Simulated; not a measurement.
# Monolayer T-MgI2: surface electronic structure, part 2 of 3

Aim: the bands that angle-resolved photoemission would see on monolayer T-MgI2, and the vacuum level.

DFT, PBEsol, plane-wave PAW, default files, scalar-relativistic (the session's first sound run).

So far, gap on the k-mesh (eV): step 2 (the crystal that the slab is cut from) 3.44.

### 4. Layer-resolved bands, DOS and potential

The main run: bands along the zone's path, the projected DOS and the planar potential.

input.yaml

```yaml
crystal:
  lattice:
    - [4.0761962685, 0.0, 0.0]
    - [-2.0380981343, 3.5300895193, 0.0]
    - [0.0, 0.0, 18.44]
  atoms:
    - { symbol: I, position: [0.3333333333, 0.6666666667, 0.5910724151] }
    - { symbol: Mg, position: [0.0, 0.0, 0.5] }
    - { symbol: I, position: [0.6666666667, 0.3333333333, 0.4089275849] }
kpoints:
  mp_grid: { grid: [6, 6, 1] }
scf:
  occupations: { method: fermi_dirac, width: 0.02 }
  n_extra_bands: 8
hamiltonian:
  xc: pbesol
  pseudopotentials: { kind: paw }
output:
  forces: true
  write_potential: true
  volumetric_format: []
  efg: { contact_densities: true }
  dos:
    projected: true
    de: 0.05
    e_range: [-30, 12]
    method: { smearing: { sigma: 0.12, scheme: gaussian } }
  eigenstates:
    kpoints:
      - [0.33333333, 0.33333333, 0.0]
      - [0.31666667, 0.31666667, 0.0]
      - [0.3, 0.3, 0.0]
      - [0.28333333, 0.28333333, 0.0]
      - [0.26666667, 0.26666667, 0.0]
      - [0.25, 0.25, 0.0]
      # [... 40 more points ...]
      - [0.36666667, 0.26666667, 0.0]
      - [0.35, 0.3, 0.0]
    e_range: [-8.0, 6.0]
    unfold:
      supercell_matrix: [[1, 0, 0], [0, 1, 0], [0, 0, 1]]
      layers:
        axis: 3
        edges: [0.189805, 0.430043, 0.453362, 0.546638, 0.569957, 0.810195]
```

On the command line:

```
dft run input.yaml --threads 2 --pin off --max-ram 4096MiB --backend cpu --events-out ev --progress --plain --runs-dir out
```

The job ended after 12 s (2 threads of Arm Neoverse V2, shared host; peak memory 0.55 GiB; 22 s of CPU time).

This step gave:

* free energy: -16779.7961 eV
* share of occupied states in no projected shell: 0.0147 of the occupied states in the window

A(k,E), total over k along the path and E. Zero: valence-band maximum.

Values in eV⁻¹, 12 rows by 16 columns, each cell a mean:
```
1.50 1.04 1.22 1.97 2.71 2.33 1.91 1.99 2.31 1.69 1.33 1.20 1.35 1.85 1.76 1.60
0.61 0.77 0.92 0.96 1.00 1.29 1.06 1.29 1.37 1.23 0.75 0.92 1.08 0.31 0.26 0.57
0.37 0.22 0.09 0.06 0.06 0.28 0.88 0.59 0.10 0.18 0.83 0.91 0.86 0.88 0.74 0.40
0.02 0.02 0.03 0.03 0.03 0.04 0.05 0.04 0.03 0.03 0.04 0.07 0.09 0.05 0.03 0.02
0.02 0.02 0.02 0.03 0.03 0.04 0.05 0.04 0.04 0.03 0.03 0.03 0.03 0.03 0.02 0.02
0.03 0.04 0.04 0.06 0.08 0.15 0.23 0.19 0.12 0.08 0.06 0.05 0.05 0.04 0.04 0.03
0.36 0.75 0.93 1.54 2.46 3.34 3.67 3.60 2.90 2.05 1.66 1.38 1.14 1.02 0.53 0.34
1.60 1.80 1.97 1.86 1.92 1.19 0.84 0.92 1.62 1.79 1.93 2.20 2.53 2.51 2.02 1.65
2.49 1.91 1.73 1.35 0.33 0.10 0.08 0.09 0.16 0.87 1.02 0.38 0.21 0.34 1.53 2.47
1.12 1.14 1.00 0.89 0.87 0.89 0.85 0.87 0.87 0.89 1.04 1.60 1.61 1.67 1.49 1.12
0.06 0.06 0.05 0.03 0.03 0.03 0.03 0.03 0.03 0.03 0.04 0.09 0.16 0.13 0.08 0.06
0.02 0.02 0.02 0.01 0.01 0.01 0.01 0.01 0.01 0.01 0.02 0.02 0.02 0.02 0.02 0.02
```
Columns: k along the path (Å⁻¹) from 0 to 2.43; rows upwards: E (eV) from -5.91 to 6.38.

A(k,E), top over k along the path and E. Zero: valence-band maximum.

Ten even steps from '0' (0.00 eV⁻¹) to '9' (1.74 eV⁻¹), each cell a mean:
```
432113444444444443210012113444
000111123421111222233333431000
000001112112221121001111000000
222110000121112101100000000112
000000000001110000011110111000
000000000000000000000001000000
000000000000000000000000000000
000000000000000000000000000000
000000000000000000000000000000
000000000000000000000000000000
000000000000000000000000000000
000000002458986333210000000000
222233676775457865555554443222
333355314421112333233344323333
013212342000000022223222244310
433222210000000001210000001234
432221111000000011122211122234
222221000111111100012222222222
000000000000000000000011110000
000000000000000000000000000000
000000000000000000000000000000
000000000000000000000000000000
```
Columns: k along the path (Å⁻¹) from 0 to 2.43; rows upwards: E (eV) from -5.91 to 6.38.

A(k,E), middle over k along the path and E. Zero: valence-band maximum.

Ten even steps from '_' (0.00 eV⁻¹) to '@' (1.11 eV⁻¹), each cell a mean:
```
@@##==--::==++****----::::::--======--::..__..::..::##@@@@@@
____..::----::--==++--______::------==++++++++++##**::______
________..--++++==::::------::::==::....::--::::..__________
++**++++++::..____::--::::::--::..--++::____________::++++++
______________________..::..__________--++++--::--++==..____
__________________________________________..::--..__________
____________________________________________________________
____________________________________________________________
____________________________________________________________
____________________________________________________________
____________________________________________________________
________________..::--==++==--........______________________
::::::::::--==++==++++==--==++**++++========----------::::::
==----------::..----::......::--::::::::----==++==::::----==
__..::::::----==::______________::::..::--------==++++::..__
----====----::..__________________..--..____________..------
++==----::::====--::....__....::--====----::::....::::--==++
----------::....::--============::....--------::::----------
____________________________________________..::::..________
____________________________________________________________
____________________________________________________________
____________________________________________________________
```
Columns: k along the path (Å⁻¹) from 0 to 2.43; rows upwards: E (eV) from -5.91 to 6.38.

Peaks of A(k,E) at the labelled points: for each region the eleven nearest the zero at most, each over 6 % of that point's highest, and the highest may be left out; weight and spread sum the levels within three half widths or 0.3 eV, so near peaks share levels. Peaks of the spectral function, the first 40 of 66 rows:

```csv
point,weight on,E (eV),A (1/eV),weight near the peak,rms spread of levels (eV)
K,total,-3.33,4.118,1,0
K,total,-2.67,8.075,2,0
K,total,-2.17,4.225,1,0
K,total,-0.93,7.976,2,0
K,total,4.39,3.992,1,0
K,total,6.29,7.885,2,0
K,top,-3.33,1.085,0.262,0
K,top,-2.67,2.306,0.57,0
K,top,-2.17,1.487,0.356,0
K,top,-0.93,2.515,0.631,0
K,top,4.39,0.97,0.243,0
K,top,6.29,2.054,0.521,0
K,middle,-3.33,1.074,0.262,0
K,middle,-2.67,2.059,0.514,0
K,middle,-2.17,0.432,0.092,0
K,middle,-0.93,1.765,0.443,0
K,middle,4.39,1.789,0.449,0
K,middle,6.29,3.052,0.774,0
Γ,total,-3.27,3.976,1,0
Γ,total,-0.87,4.2,1,0
Γ,total,-0.29,8.555,4,0.142
Γ,total,-0.01,8.496,4,0.142
Γ,total,4.11,4,1,0
Γ,total,4.87,4.029,1,0
Γ,total,5.99,6.3,2,0.043
Γ,top,-3.27,0.998,0.251,0
Γ,top,-0.87,1.268,0.3,0
Γ,top,-0.29,2.841,1.363,0.142
Γ,top,-0.01,2.963,1.363,0.142
Γ,top,4.11,1.082,0.271,0
Γ,top,4.87,1.054,0.262,0
Γ,top,6.01,1.878,0.585,0.042
Γ,middle,-3.27,1.634,0.412,0
Γ,middle,-0.87,0.932,0.226,0
Γ,middle,-0.29,1.228,0.512,0.141
Γ,middle,-0.01,0.971,0.512,0.141
Γ,middle,4.11,1.048,0.263,0
Γ,middle,4.85,1.005,0.251,0
Γ,middle,5.97,0.405,0.113,0.043
M,total,-3.77,4.007,1,0
```

The DOS has structure finer than the step of the table below, so its rows give means over 1 eV, whole bins alone (the curve runs from -13.9 to 7.26 eV). Peaks (eV: height): total -11.3: 8.25, -0.9: 8.07, 6.8: 5.90, 7.2: 8.28; I 5p -3.1: 3.22, -1.5: 4.11, -0.9: 7.87; I 5s -11.3: 8.11; Mg 3s -3.4: 0.756, 3.6: 0.425, 4.3: 1.74, 4.9: 1.25; Mg 3p* 5.4: 3.77, 5.9: 5.46, 6.8: 5.75, 7.2: 8.09.

* holds the states left over by the projection beside any projected weight of its own. DOS against E, zero at the valence-band maximum; means over each step; values in states/eV/cell:

```csv
E (eV),total,I 5p,I 5s,Mg 3s,Mg 3p*
-13,1.3e-5,0,1.0e-5,2.6e-6,0
-12,1.38,0.0145,1.23,0.128,0.00133
-11,2.62,0.0143,2.58,0.0250,0.00437
-10,0,0,0,0,0
-9,0,0,0,0,0
-8,0,0,0,0,0
-7,0,0,0,0,0
-6,0,0,0,0,0
-5,0,0,0,0,0
-4,0.496,0.364,0.00834,0.120,0.00340
-3,2.88,2.42,0.0822,0.326,0.0504
-2,2.52,2.42,0.00604,0.0189,0.0782
-1,4.99,4.88,0.00871,0.0165,0.0854
0,1.11,1.10,2.6e-5,2.6e-5,0.0133
1,0,0,0,0,0
2,0,0,0,0,0
3,0.0359,0.00745,4.3e-4,0.0212,0.00677
4,1.26,0.291,0.0214,0.656,0.293
5,1.59,0.186,0.0379,0.362,1.01
6,3.68,0.102,0.00857,0.102,3.46
```

This run's widths, added to any smearing of the DOS itself: Gaussian 0.1 eV, Lorentzian 0.2 eV plus 0.05 an eV of depth. The intensity by binding energy, zero at the valence-band maximum; values in % of the maximum within 13 eV:

```csv
binding energy (eV),21.2 eV,150 eV,1253.6 eV,1486.7 eV,8047.8 eV
-1,1.71,1.83,1.78,1.78,1.83
0,20.9,20.9,20.9,20.9,20.9
1,84.5,84.6,84.5,84.5,84.5
2,40.6,41.3,40.9,40.8,40.9
3,39.7,44.7,42.2,42.1,42.8
4,6.57,7.98,7.22,7.20,7.30
5,1.24,1.75,1.54,1.54,1.71
6,0.586,1.15,0.945,0.947,1.18
7,0.351,1.14,0.867,0.871,1.22
8,0.237,1.52,1.08,1.09,1.67
9,0.171,2.70,1.84,1.86,3.02
10,0.130,7.33,4.90,4.95,8.27
11,-,51.3,34.1,34.4,58.1
12,-,37.6,24.8,25.0,42.0
13,-,6.46,4.29,4.33,7.23
```

Maxima picked by a test of local sharpness, so broad peaks and shoulders can be missing; peaks within 0.45 eV of a curve's cut are left out. Valence peaks, by row:

```csv
photon energy (eV),binding energy (eV),height (% of the maximum within 13 eV),main shell,its share (%)
21.2,3.01,39.87,I 5p,99.36
21.2,1.61,52.76,I 5p,99.9
21.2,0.8103,100,I 5p,99.95
150,11.36,80.66,I 5s,98.64
150,3.11,45.7,I 5p,83.89
150,1.61,53.33,I 5p,97.69
150,0.8103,100,I 5p,98.78
1254,11.36,53.56,I 5s,98.78
1254,3.06,42.59,I 5p,92.03
1254,1.61,52.97,I 5p,99.1
1254,0.8103,100,I 5p,99.53
1487,11.36,54.09,I 5s,98.83
1487,3.06,42.5,I 5p,92.22
1487,1.61,52.96,I 5p,99.12
1487,0.8103,100,I 5p,99.54
8048,11.36,91.32,I 5s,99.44
8048,3.06,43.3,I 5p,90.37
8048,1.61,53.03,I 5p,98.83
8048,0.8103,100,I 5p,99.37
```

From the valence-band maximum. Table of planar mean, electrostatic potential by z:

```csv
z (Å),"planar mean, electrostatic potential (eV)"
0.0,6.28
0.5,6.28
1.0,6.28
1.5,6.28
2.0,6.28
2.5,6.28
3.0,6.28
3.5,6.28
4.0,6.28
4.5,6.27
5.0,6.25
5.5,6.16
6.0,5.71
6.5,3.70
7.0,-0.161
7.5,-0.265
8.0,-1.60
8.5,-0.945
9.0,-4.02
9.5,-3.48
10.0,-1.03
10.5,-1.46
11.0,-0.277
11.5,0.0334
12.0,4.10
12.5,5.81
13.0,6.18
13.5,6.26
14.0,6.28
14.5,6.28
15.0,6.28
15.5,6.28
16.0,6.28
16.5,6.28
17.0,6.28
17.5,6.28
18.0,6.28
```

Shapes are the site's partial DOS without matrix elements, which overweights lines from ligand s bands. Intensity, Mg L2,3 against emission energy less the core level's binding energy, zero at the valence-band maximum; read off at these points:

```csv
emission energy less the core level's binding energy (eV),"intensity, Mg L2,3 (% of the unpolarised maximum)"
-13.50,0.935
-13.00,1.90
-12.50,5.69
-12.00,17.9
-11.84,20.0
-11.50,16.0
-11.00,5.48
-10.50,1.83
-10.00,0.922
-9.50,0.579
-9.00,0.416
-8.50,0.331
-8.00,0.289
-7.50,0.274
-7.00,0.284
-6.50,0.323
-6.00,0.404
-5.50,0.569
-5.00,0.939
-4.50,2.05
-4.00,11.8
-3.50,87.5
-3.34,99.5
-3.00,52.2
-2.50,3.98
-2.00,6.31
-1.50,4.18
-1.00,5.33
-0.50,0.690
0.00,0.254
0.50,0.184
1.00,0.143
```

Window up to 7.3 eV. Shell moments, by row:

```csv
element,shell,occupied states an atom,centre of occupied part (eV),rms width of occupied part (eV),centre up to the window's top (eV),rms width up to the window's top (eV)
I,5s,1.959,-11.21,1.399,-10.92,2.541
I,5p,5.606,-1.62,1.136,-1.262,1.868
Mg,3s,0.6341,-5.285,3.697,1.118,5.229
Mg,3p*,0.2363,-1.939,1.722,6.092,1.537
```

Recipe: projected DOS times atomic cross section and asymmetry factor (unpolarised light, 54.7° from the beam), occupied states only, Fermi edge at 300 K, a Lorentzian width of 0.2 eV growing by 0.05 eV per eV of binding energy, and a resolution of 0.1 eV. Each atom is damped by exp[−depth/(λ cos θ)], θ = 75° from the normal, λ from the universal curve. Curves are cut 10 eV under the photon energy, above any shell that the free atom's threshold puts out of reach, or at the lower edge of the window: 10.3 eV at 21.2 eV, 14 eV at 150 eV, 14 eV at 1253.6 eV, 14 eV at 1486.7 eV and 14 eV at 8047.8 eV. A star in tables and legends marks shells that hold the states left over by the projection (1.5 % of the filled ones), a stand-in for orbitals that the files don't project on. Matrix elements of the solid and inelastic losses aren't modelled, nor non-dipole terms, which matter above 3 keV.

How the area divides among the shells (%):

```csv
shell,21.2 eV,150 eV,1253.6 eV,1486.7 eV,8047.8 eV
I 5s,0.0,38.8,30.1,30.3,42.7
I 5p,99.7,58.7,68.9,68.8,56.9
Mg 3s,0.2,2.1,1.0,0.9,0.4
```

Regions along c: top from 10.5 to 14.9 Å, middle from 8.4 to 10.1 Å.

States with weight above 0.08 nearest the zero at K of the zone, within the window kept, -3.8 to 6.4 eV (levels that the program groups as degenerate share a row):

```csv
E (eV),"weight, total","weight, top","weight, middle"
-3.33,1.00,0.26,0.26
-2.66,2.00,0.57,0.51
-2.17,1.00,0.36,0.09
-0.93,2.00,0.63,0.44
4.39,1.00,0.24,0.45
6.28,2.00,0.52,0.77
```

States with weight above 0.08 nearest the zero at Γ of the zone, within the window kept, -3.8 to 6.4 eV (levels that the program groups as degenerate share a row):

```csv
E (eV),"weight, total","weight, top","weight, middle"
-3.28,1.00,0.25,0.41
-0.87,1.00,0.30,0.23
-0.28,2.00,0.66,0.29
0.00,2.00,0.70,0.22
4.12,1.00,0.27,0.26
4.86,1.00,0.26,0.25
5.95,1.00,0.24,0.07
6.04,1.00,0.35,0.05
```

States with weight above 0.08 nearest the zero at M of the zone, within the window kept, -3.8 to 6.4 eV (levels that the program groups as degenerate share a row):

```csv
E (eV),"weight, total","weight, top","weight, middle"
-3.76,1.00,0.27,0.26
-3.15,1.00,0.31,0.21
-1.57,1.00,0.30,0.28
-1.24,1.00,0.30,0.20
-0.87,1.00,0.29,0.26
-0.53,1.00,0.36,0.08
3.59,1.00,0.22,0.41
5.34,1.00,0.28,0.23
5.41,1.00,0.27,0.32
6.41,1.00,0.34,0.21
```

The largest force component on a free atom is 0.039 eV/Å, a little over the usual target of 0.03 eV/Å.

(Part 2 of 3 ends here.)

[Logs are printed without paths, hosts, clocks, repeated set-up lines and the standing remarks that a program may print on its own settings, such as how far it seeks lower states.]

[Hosts, paths, dates, database ids (printed as entryN), source tags and the programs' standing remarks are cut or masked in the printed files.]

[Maps of the electrostatic potential energy from the program leave out the sawtooth potential of an applied field or a dipole correction, so their vacuum need not be flat; work functions include it.]
